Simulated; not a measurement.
# SrIn2O4 (Pnma): relaxation for a chemical potential

Aim: the relaxed structure and energy per atom of SrIn2O4 (Pnma), a reference for formation energies.

Main program and level: unnamed code; plane-wave PAW DFT, PBEsol; relaxation of a reference phase for chemical potentials; PAW set soft_1.

### Step 1. Set-up

It takes space group Pnma (No. 62, orthorhombic). The conventional cell has a = 9.864 Å, b = 3.282 Å, c = 11.552 Å, α = 90.00°, β = 90.00°, γ = 90.00°. Sr has 8 O at 2.55 to 2.75 Å nearest. In has 6 O at 2.16 to 2.24 Å nearest. Nearest to In lie 6 O at 2.15 to 2.25 Å. Nearest to O lie 3 In at 2.20 to 2.22 Å and 2 Sr at 2.68 Å. O has 3 In at 2.22 to 2.24 Å and 2 Sr at 2.55 Å nearest. Nearest to O lie 3 In at 2.16 to 2.18 Å and 2 Sr at 2.74 to 2.75 Å. Farther neighbours and most contacts between anions are not listed.

### Step 2. Reference phase

Cell and atoms are relaxed together, until forces and stress fall under their thresholds.

pbesol/input.yaml reads:

```yaml
crystal:
  lattice:
    - [9.8640907, 0.0, 0.0]
    - [0.0, 3.2818812, 0.0]
    - [0.0, 0.0, 11.5521537]
  atoms:
    - { symbol: Sr, position: [0.75586841, 0.75, 0.34733488] }
    - { symbol: Sr, position: [0.24413159, 0.25, 0.65266512] }
    - { symbol: Sr, position: [0.25586841, 0.75, 0.15266512] }
    - { symbol: Sr, position: [0.74413159, 0.25, 0.84733488] }
    - { symbol: In, position: [0.41865363, 0.75, 0.89388112] }
    - { symbol: In, position: [0.58134637, 0.25, 0.10611888] }
    - { symbol: In, position: [0.91865363, 0.75, 0.60611888] }
    - { symbol: In, position: [0.08134637, 0.25, 0.39388112] }
    - { symbol: In, position: [0.43061038, 0.75, 0.38871565] }
    - { symbol: In, position: [0.56938962, 0.25, 0.61128435] }
    - { symbol: In, position: [0.93061038, 0.75, 0.11128435] }
    - { symbol: In, position: [0.06938962, 0.25, 0.88871565] }
    - { symbol: O, position: [0.20664403, 0.75, 0.83338871] }
    - { symbol: O, position: [0.79335597, 0.25, 0.16661129] }
    - { symbol: O, position: [0.70664403, 0.75, 0.66661129] }
    - { symbol: O, position: [0.29335597, 0.25, 0.33338871] }
    - { symbol: O, position: [0.12099433, 0.75, 0.52107154] }
    - { symbol: O, position: [0.87900567, 0.25, 0.47892846] }
    - { symbol: O, position: [0.62099433, 0.75, 0.97892846] }
    - { symbol: O, position: [0.37900567, 0.25, 0.02107154] }
    - { symbol: O, position: [0.52280684, 0.75, 0.2172804] }
    - { symbol: O, position: [0.47719316, 0.25, 0.7827196] }
    - { symbol: O, position: [0.02280684, 0.75, 0.2827196] }
    - { symbol: O, position: [0.97719316, 0.25, 0.7172804] }
    - { symbol: O, position: [0.41925715, 0.75, 0.57450573] }
    - { symbol: O, position: [0.58074285, 0.25, 0.42549427] }
    - { symbol: O, position: [0.91925715, 0.75, 0.92549427] }
    - { symbol: O, position: [0.08074285, 0.25, 0.07450573] }
basis:
  ecutwfc: 420
  xc_grid: 2
hamiltonian:
  xc: pbesol
  pseudopotentials: { kind: paw, paw: { folder: soft_1 }, xc_functional: pbe }
kpoints:
  mp_grid: { grid: [3, 8, 3] }
scf:
  occupations: { method: fermi_dirac, width: 0.01 }
  max_iter: 150
output:
  forces: true
  stress: true
relax:
  f_tol: 0.01
  max_steps: 60
  cell: {}
checkpoint:
  write: "../pbesol.run"
  compress: false
  write_wavefunctions: false
  write_every: 100000
```

Started as:

```bash
dft run input.yaml --threads 4 --pin off --max-ram 7536MiB --backend cpu --events-out ev --progress --plain --runs-dir out
```

Numbers of over 12 decimals in the logs are rounded to 6 here.

The log of the run:

```text
[... repeated set-up lines and file paths are left out, and long positions are rounded to six places ...]
Engine: dft, aarch64-unknown-linux-gnu
Pseudopotentials: kind: paw
Pseudopotential: Sr, paw, valence charge 10, recommended cutoff 420 eV (normal), soft_1/Sr.paw
Pseudopotential: In, paw, valence charge 13, recommended cutoff 420 eV (normal), soft_1/In.paw
Pseudopotential: O, paw, valence charge 6, recommended cutoff 420 eV (normal), soft_1/O.paw
Functional definition: PBEsol
  exchange = pbesol_x
  correlation = pbesol_c
Crystal: 28 atoms, lattice volume = 373.975 Å³
Basis set: ecut = 420 eV, 7325 PW (Γ), exchange–correlation on 144×48×160 points (8 copies of the dense FFT grid, shifted against one another)
Bands: 148, of which v1, the nominal top of the filled ones, is band 120 counted from 1 (119 counted from 0)
Symmetry: 8 space group operations
Space group: Pnma (ITA 62), of the structure as read, at distance tolerance 7.2e-5 Å
k-points: 20 of 72
Non-local potential: Sr, projectors of the file, l = 0: 3, l = 1: 2, l = 2: 2
Non-local potential: In, projectors of the file, l = 0: 2, l = 1: 2, l = 2: 2, l = 3: 1
Non-local potential: O, projectors of the file, l = 0: 2, l = 1: 2, l = 2: 1
PAW form: soft (Blöchl's): semilocal exchange-correlation on the pseudo side does not see the compensation charge
PAW frozen core: Sr, regenerated for the run's functional, and the local potential with it (the file was generated under x = pbe(κ = 0.804, μ = 0.219515), c = pbe(β = 0.066725))
PAW frozen core: In, regenerated for the run's functional, and the local potential with it (the file was generated under x = pbe(κ = 0.804, μ = 0.219515), c = pbe(β = 0.066725))
PAW frozen core: O, regenerated for the run's functional, and the local potential with it (the file was generated under x = pbe(κ = 0.804, μ = 0.219515), c = pbe(β = 0.066725))
PAW one-centre angular grid: Sr, 110 points (default); XC on 64 Gauss nodes
PAW one-centre angular grid: In, 590 points (default); XC on 64 Gauss nodes
PAW one-centre angular grid: O, 110 points (default); XC on 64 Gauss nodes
Initial density: superposition of atomic densities (chi_scale 0.1, normalization cell, long waves kept (reshape's long-wave potential 0.03 eV rms))
Initial wavefunctions: pseudopotential atomic-orbital guess
Functional: x = pbesol(κ = 0.804, μ = 0.123457), c = pbesol(β = 0.046)
SCF iter   1: F=—  HF=-67169.032110 eV  |F-HF|=—  |Δ(HF+E_count)|=         —  Δρ=6.79e-2  dr2=2.04e1  ethr=3.10e-3  ⟨swp⟩=8.7  Hψ=15421  notcnv=0  defer=127
preconditioner: auto → Resta (q_TF=auto, 2.534 Å⁻¹)  ε∞=4.8  [insulator: Δε(μ)=1.590 eV  Ē_g=15.078 eV  σ=0.010 eV  W_gap=1.00  n_scr=104 (ndim 8)  ℏωp=29.2 eV  f_vac=0.000  D(μ)=0.00/eV (n_scr^D=0)  ε∞_Penn≈4.8]
SCF iter   2: F=—  HF=-67164.429541 eV  |F-HF|=—  |Δ(HF+E_count)|=    4.60e0  Δρ=3.03e-2  dr2=5.54e0  ethr=3.10e-3  ⟨swp⟩=3.3  Hψ=5772  notcnv=0  defer=415
SCF iter   3: F=—  HF=-67162.691277 eV  |F-HF|=—  |Δ(HF+E_count)|=    1.74e0  Δρ=7.99e-3  dr2=3.73e-1  ethr=2.31e-3  ⟨swp⟩=3.2  Hψ=6400  notcnv=0  defer=439
SCF iter   4: F=—  HF=-67162.605914 eV  |F-HF|=—  |Δ(HF+E_count)|=   8.54e-2  Δρ=2.17e-3  dr2=1.95e-2  ethr=1.56e-4  ⟨swp⟩=3.4  Hψ=5223  notcnv=0  defer=439
SCF iter   5: F=—  HF=-67162.606953 eV  |F-HF|=—  |Δ(HF+E_count)|=   1.04e-3  Δρ=4.12e-4  dr2=7.39e-4  ethr=8.14e-6  ⟨swp⟩=2.8  Hψ=5126  notcnv=0  defer=439
SCF iter   6: F=—  HF=-67162.607121 eV  |F-HF|=—  |Δ(HF+E_count)|=   1.67e-4  Δρ=1.44e-4  dr2=9.85e-5  ethr=3.08e-7  ⟨swp⟩=2.0  Hψ=4260  notcnv=0  defer=439
SCF iter   7: F=—  HF=-67162.607450 eV  |F-HF|=—  |Δ(HF+E_count)|=   3.29e-4  Δρ=3.38e-5  dr2=4.96e-6  ethr=4.10e-8  ⟨swp⟩=2.0  Hψ=4544  notcnv=0  defer=439
SCF iter   8: F=—  HF=-67162.607451 eV  |F-HF|=—  |Δ(HF+E_count)|=   8.90e-7  Δρ=8.03e-6  dr2=2.10e-7  ethr=2.07e-9  ⟨swp⟩=2.0  Hψ=4828  notcnv=0  defer=439
SCF iter   9: F=-67162.607451 eV  HF=-67162.607451 eV  |F-HF|=2.07e-9  |Δ(HF+E_count)|=   5.81e-8  Δρ=1.99e-6  dr2=1.27e-8  ethr=4.17e-11  ⟨swp⟩=4.7  Hψ=10349  notcnv=0
SCF 1 converged in 9 iterations: F = -67162.607451 eV  dr2 = 1.27e-8
  greatest PAW one-centre occupation: 0.990 electrons in one spin orbital (limit 2), on the In atom at site 5 (counted from 0), in its partial waves of l = 2
relax step   1: F+E_penalty+E_count = -67162.60745099 eV  Δ(F+E_penalty+E_count) = +0.000e0 eV  max|allowed force component| = 9.947e-2 eV/Å  Δτ_max = 0.0000 Å  P = -1.482 GPa  Ω = 373.975 Å³  (9 SCF iters, dr2 threshold 1.00e-7 eV, accepted)
[... the SCF cycles and remarks between the steps are left out from here to the last step ...]
relax step   2: F+E_penalty+E_count = -67162.61730885 eV  Δ(F+E_penalty+E_count) = -9.858e-3 eV  max|allowed force component| = 1.649e-1 eV/Å  Δτ_max = 0.0335 Å  P = +1.202 GPa  Ω = 365.978 Å³  energy of the carried Pulay correction = +1.711e-2 eV  (6 SCF iters, dr2 threshold 2.80e-6 eV, rejected (line search))
relax step   3: F+E_penalty+E_count = -67162.64584363 eV  Δ(F+E_penalty+E_count) = -3.839e-2 eV  max|allowed force component| = 1.833e-2 eV/Å  Δτ_max = 0.0199 Å  P = -0.025 GPa  Ω = 369.685 Å³  energy of the carried Pulay correction = +9.132e-3 eV  (8 SCF iters, accepted)
relax step   4: F+E_penalty+E_count = -67162.64622223 eV  Δ(F+E_penalty+E_count) = -3.786e-4 eV  max|allowed force component| = 1.227e-2 eV/Å  Δτ_max = 0.0014 Å  P = -0.001 GPa  Ω = 369.616 Å³  energy of the carried Pulay correction = +9.281e-3 eV  (6 SCF iters, dr2 threshold 3.46e-8 eV, accepted)
relax step   5: F+E_penalty+E_count = -67162.64640255 eV  Δ(F+E_penalty+E_count) = -1.803e-4 eV  max|allowed force component| = 2.131e-3 eV/Å  Δτ_max = 0.0027 Å  P = -0.003 GPa  Ω = 369.608 Å³  energy of the carried Pulay correction = +9.298e-3 eV  (6 SCF iters, dr2 threshold 9.41e-9 eV, accepted)
relax step   6: F+E_penalty+E_count = -67162.63757923 eV  Δ(F+E_penalty+E_count) = +8.823e-3 eV  max|allowed force component| = 2.136e-3 eV/Å  Δτ_max = 0.0000 Å  P = -0.047 GPa  Ω = 369.608 Å³  stress off target by 5.09e-2 GPa  SCF on the basis re-selected at this cell (its energy is not comparable with the rows above)  (8 SCF iters)
relax step   7: F+E_penalty+E_count = -67162.63785023 eV  Δ(F+E_penalty+E_count) = -2.710e-4 eV  max|allowed force component| = 6.694e-4 eV/Å  Δτ_max = 0.0002 Å  P = +0.000 GPa  Ω = 369.490 Å³  energy of the carried Pulay correction = +2.519e-4 eV  (6 SCF iters, dr2 threshold 6.47e-9 eV, accepted)
iter 1 solved again at ethr=4.80e-7 eV; its pass at ethr=3.10e-3 eV (dr2=1.15e-3 eV) is discarded
SCF iter   1: F=—  HF=-67162.637283 eV  |F-HF|=—  |Δ(HF+E_count)|=         —  Δρ=2.77e-6  dr2=6.72e-9  ethr=4.80e-7  ⟨swp⟩=5.7  Hψ=24722  notcnv=0  defer=2
eigensolver tolerance schedule: the retry pair's looser diagonalisation over-reported the residual by 171440.95 of it (diagonalisation noise at an unbounded share of the residual, at the tolerance the schedule requests for it); [...]
SCF iter   2: F=—  HF=-67162.637609 eV  |F-HF|=—  |Δ(HF+E_count)|=   3.26e-4  Δρ=1.56e-6  dr2=2.14e-9  ethr=2.80e-12  ⟨swp⟩=5.0  Hψ=10427  notcnv=0  defer=1
SCF iter   3: F=—  HF=-67162.637609 eV  |F-HF|=—  |Δ(HF+E_count)|=  4.66e-10  Δρ=9.34e-7  dr2=6.86e-10  ethr=1.00e-12  ⟨swp⟩=1.6  Hψ=3878  notcnv=0  defer=1
iter 4 did not close the SCF: its close was put off for the readings that it lacked (scf_convergence_deferred on its scf_iter line)
SCF iter   4: F=-67162.637609 eV  HF=-67162.637609 eV  |F-HF|=0.00e0  |Δ(HF+E_count)|=  4.37e-10  Δρ=1.10e-7  dr2=1.14e-11  ethr=1.00e-12  ⟨swp⟩=1.0  Hψ=2936  notcnv=0  defer=1
iter 5 did not close the SCF: its close was put off for the readings that it lacked (scf_convergence_deferred on its scf_iter line)
SCF iter   5: F=-67162.637609 eV  HF=-67162.637609 eV  |F-HF|=0.00e0  |Δ(HF+E_count)|=  1.46e-11  Δρ=1.48e-8  dr2=6.56e-13  ethr=1.00e-12  ⟨swp⟩=1.0  Hψ=2936  notcnv=0  defer=1
iter 6 did not close the SCF: its close was put off for the readings that it lacked (scf_convergence_deferred on its scf_iter line)
SCF iter   6: F=-67162.637609 eV  HF=-67162.637609 eV  |F-HF|=1.46e-11  |Δ(HF+E_count)|=    0.00e0  Δρ=4.80e-9  dr2=9.10e-14  ethr=1.00e-12  ⟨swp⟩=1.0  Hψ=2936  notcnv=0  defer=1
iter 7 did not close the SCF: its close was put off for the readings that it lacked (scf_convergence_deferred on its scf_iter line)
SCF iter   7: F=-67162.637609 eV  HF=-67162.637609 eV  |F-HF|=2.91e-11  |Δ(HF+E_count)|=  2.91e-11  Δρ=1.87e-9  dr2=1.23e-14  ethr=1.00e-12  ⟨swp⟩=1.0  Hψ=2936  notcnv=0  defer=1
SCF iter   8: F=-67162.637609 eV  HF=-67162.637609 eV  |F-HF|=1.46e-11  |Δ(HF+E_count)|=  1.46e-11  Δρ=5.50e-10  dr2=9.64e-16  ethr=1.00e-12  ⟨swp⟩=1.1  Hψ=5992  notcnv=0
SCF 8 converged in 8 iterations: F = -67162.637609 eV  dr2 = 9.64e-16
relax step   8: F+E_penalty+E_count = -67162.63760898 eV  Δ(F+E_penalty+E_count) = +2.413e-4 eV  max|allowed force component| = 6.697e-4 eV/Å  Δτ_max = 0.0000 Å  P = -0.000 GPa  Ω = 369.490 Å³  stress off target by 1.28e-3 GPa  SCF on the basis re-selected at this cell (its energy is not comparable with the rows above)  (8 SCF iters)
basis re-selected at this cell: Δ(F+E_penalty+E_count) = +2.413e-4 eV, ΔP = -0.001 GPa vs the last step (what re-selecting the basis moved, of the pressure what is left beyond the Pulay correction that the steps carried, after the strain that the cell walked [...]
SCF converged after 8 iterations
Free energy (F): -67162.637609 eV
Harris-Foulkes:  -67162.637609 eV  (|F-HF|=1.46e-11)
Internal energy: -67162.637609 eV  (E = F + TS)
E sigma→0 (E₀):  -67162.637609 eV
Fermi energy:    10.240981 eV
--- Per-component energies (eV) ---
  E_band       = -30.080461
  E_kinetic    = 5398.409174
  E_local      = -14503.575264  (includes V_loc(G=0)·N_el)
  E_nonlocal   = 4427.776602
  E_hartree    = 5281.064617
  E_xc         = -2957.606319
  E_vxc        = -2791.088722  (∫ρ·V_xc dr)
  E_paw        = -46206.122350  (= ΣΔE_a)
  E_vpaw       = -3123.743966  (= ΣTr[D̂ρ^β])
  E_aug_tail   = 0.012482  (compensation charges beyond the density's cutoff)
  E_ewald      = -18605.585776
  E_core_change = 2.989226  (= ΣΔE_core)
  E_smearing   = -0.000000  (= −TS)
  E_closure    = -0.000000  (closes the sum)
  Σ components = -67162.637609   (vs F -67162.637609, Δ=0.00e0)
--- Forces (eV/Å), atoms counted from 1 ---
  atom   1  Sr    -0.00066974    -0.00000000     0.00049049
  atom   2  Sr     0.00066974     0.00000000    -0.00049049
  atom   3  Sr    -0.00066974    -0.00000000    -0.00049049
  atom   4  Sr     0.00066974     0.00000000     0.00049049
  atom   5  In    -0.00026787     0.00000000     0.00003972
  atom   6  In     0.00026787     0.00000000    -0.00003972
  atom   7  In    -0.00026787     0.00000000    -0.00003972
  atom   8  In     0.00026787     0.00000000     0.00003972
  atom   9  In     0.00000109     0.00000000     0.00025822
  atom  10  In    -0.00000109     0.00000000    -0.00025822
  atom  11  In     0.00000109     0.00000000    -0.00025822
  atom  12  In    -0.00000109     0.00000000     0.00025822
  atom  13  O      0.00028629    -0.00000000    -0.00024623
  atom  14  O     -0.00028629    -0.00000000     0.00024623
  atom  15  O      0.00028629     0.00000000     0.00024623
  atom  16  O     -0.00028629     0.00000000    -0.00024623
  atom  17  O      0.00001972    -0.00000000     0.00021239
  atom  18  O     -0.00001972     0.00000000    -0.00021239
  atom  19  O      0.00001972     0.00000000    -0.00021239
  atom  20  O     -0.00001972     0.00000000     0.00021239
  atom  21  O      0.00039116     0.00000000    -0.00020648
  atom  22  O     -0.00039116    -0.00000000     0.00020648
  atom  23  O      0.00039116     0.00000000     0.00020648
  atom  24  O     -0.00039116     0.00000000    -0.00020648
  atom  25  O     -0.00002320    -0.00000000     0.00033450
  atom  26  O      0.00002320    -0.00000000    -0.00033450
  atom  27  O     -0.00002320     0.00000000    -0.00033450
  atom  28  O      0.00002320     0.00000000     0.00033450
  max |Σ_I F_I| component: 8.40e-19 eV/Å
--- Stress (GPa, compression-positive) ---
       -0.001275      -0.000000      -0.000000
       -0.000000      -0.000922       0.000000
       -0.000000       0.000000       0.000827
  P = ⅓ Tr σ = -0.0005 GPa (-0.005 kbar)
--- Relaxed structure (6 steps of the walk, 5 accepted, 2 SCFs on fresh bases) ---
  F+E_penalty+E_count = -67162.63760898 eV   max|allowed force component| = 6.697e-4 eV/Å   (the final SCF, on the basis selected at the relaxed cell)
  cell:  # Å, volume = 369.4901 Å³
    - [9.807975, 0, 0]
    - [0, 3.275457, 0]
    - [0, 0, 11.501423]
  atoms:
    - { symbol: Sr, position: [0.755820, 0.75, 0.347299] }
    - { symbol: Sr, position: [0.244180, 0.25, 0.652701] }
    - { symbol: Sr, position: [0.255820, 0.75, 0.152701] }
    - { symbol: Sr, position: [0.744180, 0.25, 0.847299] }
    - { symbol: In, position: [0.418864, 0.75, 0.893814] }
    - { symbol: In, position: [0.581136, 0.25, 0.106186] }
    - { symbol: In, position: [0.918864, 0.75, 0.606186] }
    - { symbol: In, position: [0.081136, 0.25, 0.393814] }
    - { symbol: In, position: [0.429891, 0.75, 0.388880] }
    - { symbol: In, position: [0.570109, 0.25, 0.611120] }
    - { symbol: In, position: [0.929891, 0.75, 0.111120] }
    - { symbol: In, position: [0.070109, 0.25, 0.888880] }
    - { symbol: O, position: [0.206748, 0.75, 0.831536] }
    - { symbol: O, position: [0.793252, 0.25, 0.168464] }
    - { symbol: O, position: [0.706748, 0.75, 0.668464] }
    - { symbol: O, position: [0.293252, 0.25, 0.331536] }
    - { symbol: O, position: [0.122031, 0.75, 0.521580] }
    - { symbol: O, position: [0.877969, 0.25, 0.478420] }
    - { symbol: O, position: [0.622031, 0.75, 0.978420] }
    - { symbol: O, position: [0.377969, 0.25, 0.021580] }
    - { symbol: O, position: [0.522824, 0.75, 0.217370] }
    - { symbol: O, position: [0.477176, 0.25, 0.782630] }
    - { symbol: O, position: [0.022824, 0.75, 0.282630] }
    - { symbol: O, position: [0.977176, 0.25, 0.717370] }
    - { symbol: O, position: [0.418617, 0.75, 0.574965] }
    - { symbol: O, position: [0.581383, 0.25, 0.425035] }
    - { symbol: O, position: [0.918617, 0.75, 0.925035] }
    - { symbol: O, position: [0.081383, 0.25, 0.074965] }
```

The job ended after 2.7 min (4 threads of Arm Neoverse V1, shared host; peak memory 1.8 GiB; 11 min of CPU time).

The steps of the relaxation:

```csv
step,energy less that of the first step (eV),largest force component (eV/Å),pressure (GPa),volume (Å³)
1,0.0000,0.0995,-1.48,373.98
2,-0.0099,0.1649,1.20,365.98
3,-0.0384,0.0183,-0.03,369.69
4,-0.0388,0.0123,0.00,369.62
5,-0.0390,0.0021,0.00,369.61
6,-0.0301,0.0021,-0.05,369.61
7,-0.0304,0.0007,0.00,369.49
8*,-0.0302,0.0007,0.00,369.49
```

Relaxation steps marked * repeat the geometry before them on a plane-wave basis chosen anew for their cell, so energy and pressure can jump there. The log counts 2 steps on a newly chosen plane-wave basis, not all of them marked here; energy and pressure can jump at such steps. Relaxation step 2 was tried and not accepted.

The run keeps the 8 symmetry operations that it works with, so distortions that break them were not tested.

```csv
"conventional cell, symmetrised",before,after,change
a (Å),9.864,9.808,-0.6 %
b (Å),3.282,3.275,-0.2 %
c (Å),11.552,11.501,-0.4 %
volume (Å³/atom),13.36,13.20,-1.2 %
```

The atoms that moved most (Å, as changes of fractional coordinates times the final cell):

```csv
atom,dx,dy,dz,length
O16,-0.001,0.000,-0.021,0.021
O14,-0.001,0.000,0.021,0.021
O15,0.001,0.000,0.021,0.021
O13,0.001,0.000,-0.021,0.021
O19,0.010,0.000,-0.006,0.012
O20,-0.010,0.000,0.006,0.012
O17,0.010,0.000,0.006,0.012
O18,-0.010,0.000,-0.006,0.012
```

Final coordinates:

```xyz
28
Lattice="9.8080 0.0000 0.0000 0.0000 3.2755 0.0000 0.0000 0.0000 11.5014" Properties=species:S:1:pos:R:3 pbc="T T T"
Sr    7.4131    2.4566    3.9944
Sr    2.3949    0.8189    7.5070
Sr    2.5091    2.4566    1.7563
Sr    7.2989    0.8189    9.7451
In    4.1082    2.4566   10.2801
In    5.6998    0.8189    1.2213
In    9.0122    2.4566    6.9720
In    0.7958    0.8189    4.5294
In    4.2164    2.4566    4.4727
In    5.5916    0.8189    7.0288
In    9.1203    2.4566    1.2780
In    0.6876    0.8189   10.2234
O     2.0278    2.4566    9.5639
O     7.7802    0.8189    1.9376
O     6.9318    2.4566    7.6883
O     2.8762    0.8189    3.8131
O     1.1969    2.4566    5.9989
O     8.6111    0.8189    5.5025
O     6.1009    2.4566   11.2532
O     3.7071    0.8189    0.2482
O     5.1278    2.4566    2.5001
O     4.6801    0.8189    9.0014
O     0.2239    2.4566    3.2507
O     9.5841    0.8189    8.2508
O     4.1058    2.4566    6.6129
O     5.7022    0.8189    4.8885
O     9.0098    2.4566   10.6392
O     0.7982    0.8189    0.8622
```

Numbers from this step:

```
energy per atom on the program's zero : -2398.6656 eV
```

The relaxation ends with a largest force component of 6.7e-4 eV/Å and a pressure of 0.00 GPa.

### Step 3. Outcome

| Item | Value |
| --- | --- |
| formation energy from Sr (fcc), In (body-centred tetragonal) and O (O2 molecule) | -2.045 eV/atom |
| volume per atom, start and end | 13.36 and 13.20 Å³ |
| cell vectors at the end, lengths | 9.808, 3.275, 11.501 Å |

What this shows: The cell shrank by 1.2 % in volume. From the first step to the last the energy fell by 0.030 eV, across changes of basis, and the largest move was 0.021 Å (O16 and 3 other atoms alike). The energy per atom is on the program's own zero and has a meaning only in differences between runs alike.

[Logs are printed without paths, hosts, clocks, repeated set-up lines and the standing remarks that a program may print on its own settings, such as how far it seeks lower states.]

[Elemental Th, Pa, Ac and Ra were run at their measured lattice, without relaxation.]

[Hosts, paths, dates, database ids (printed as entryN), source tags and the programs' standing remarks are cut or masked in the printed files.]
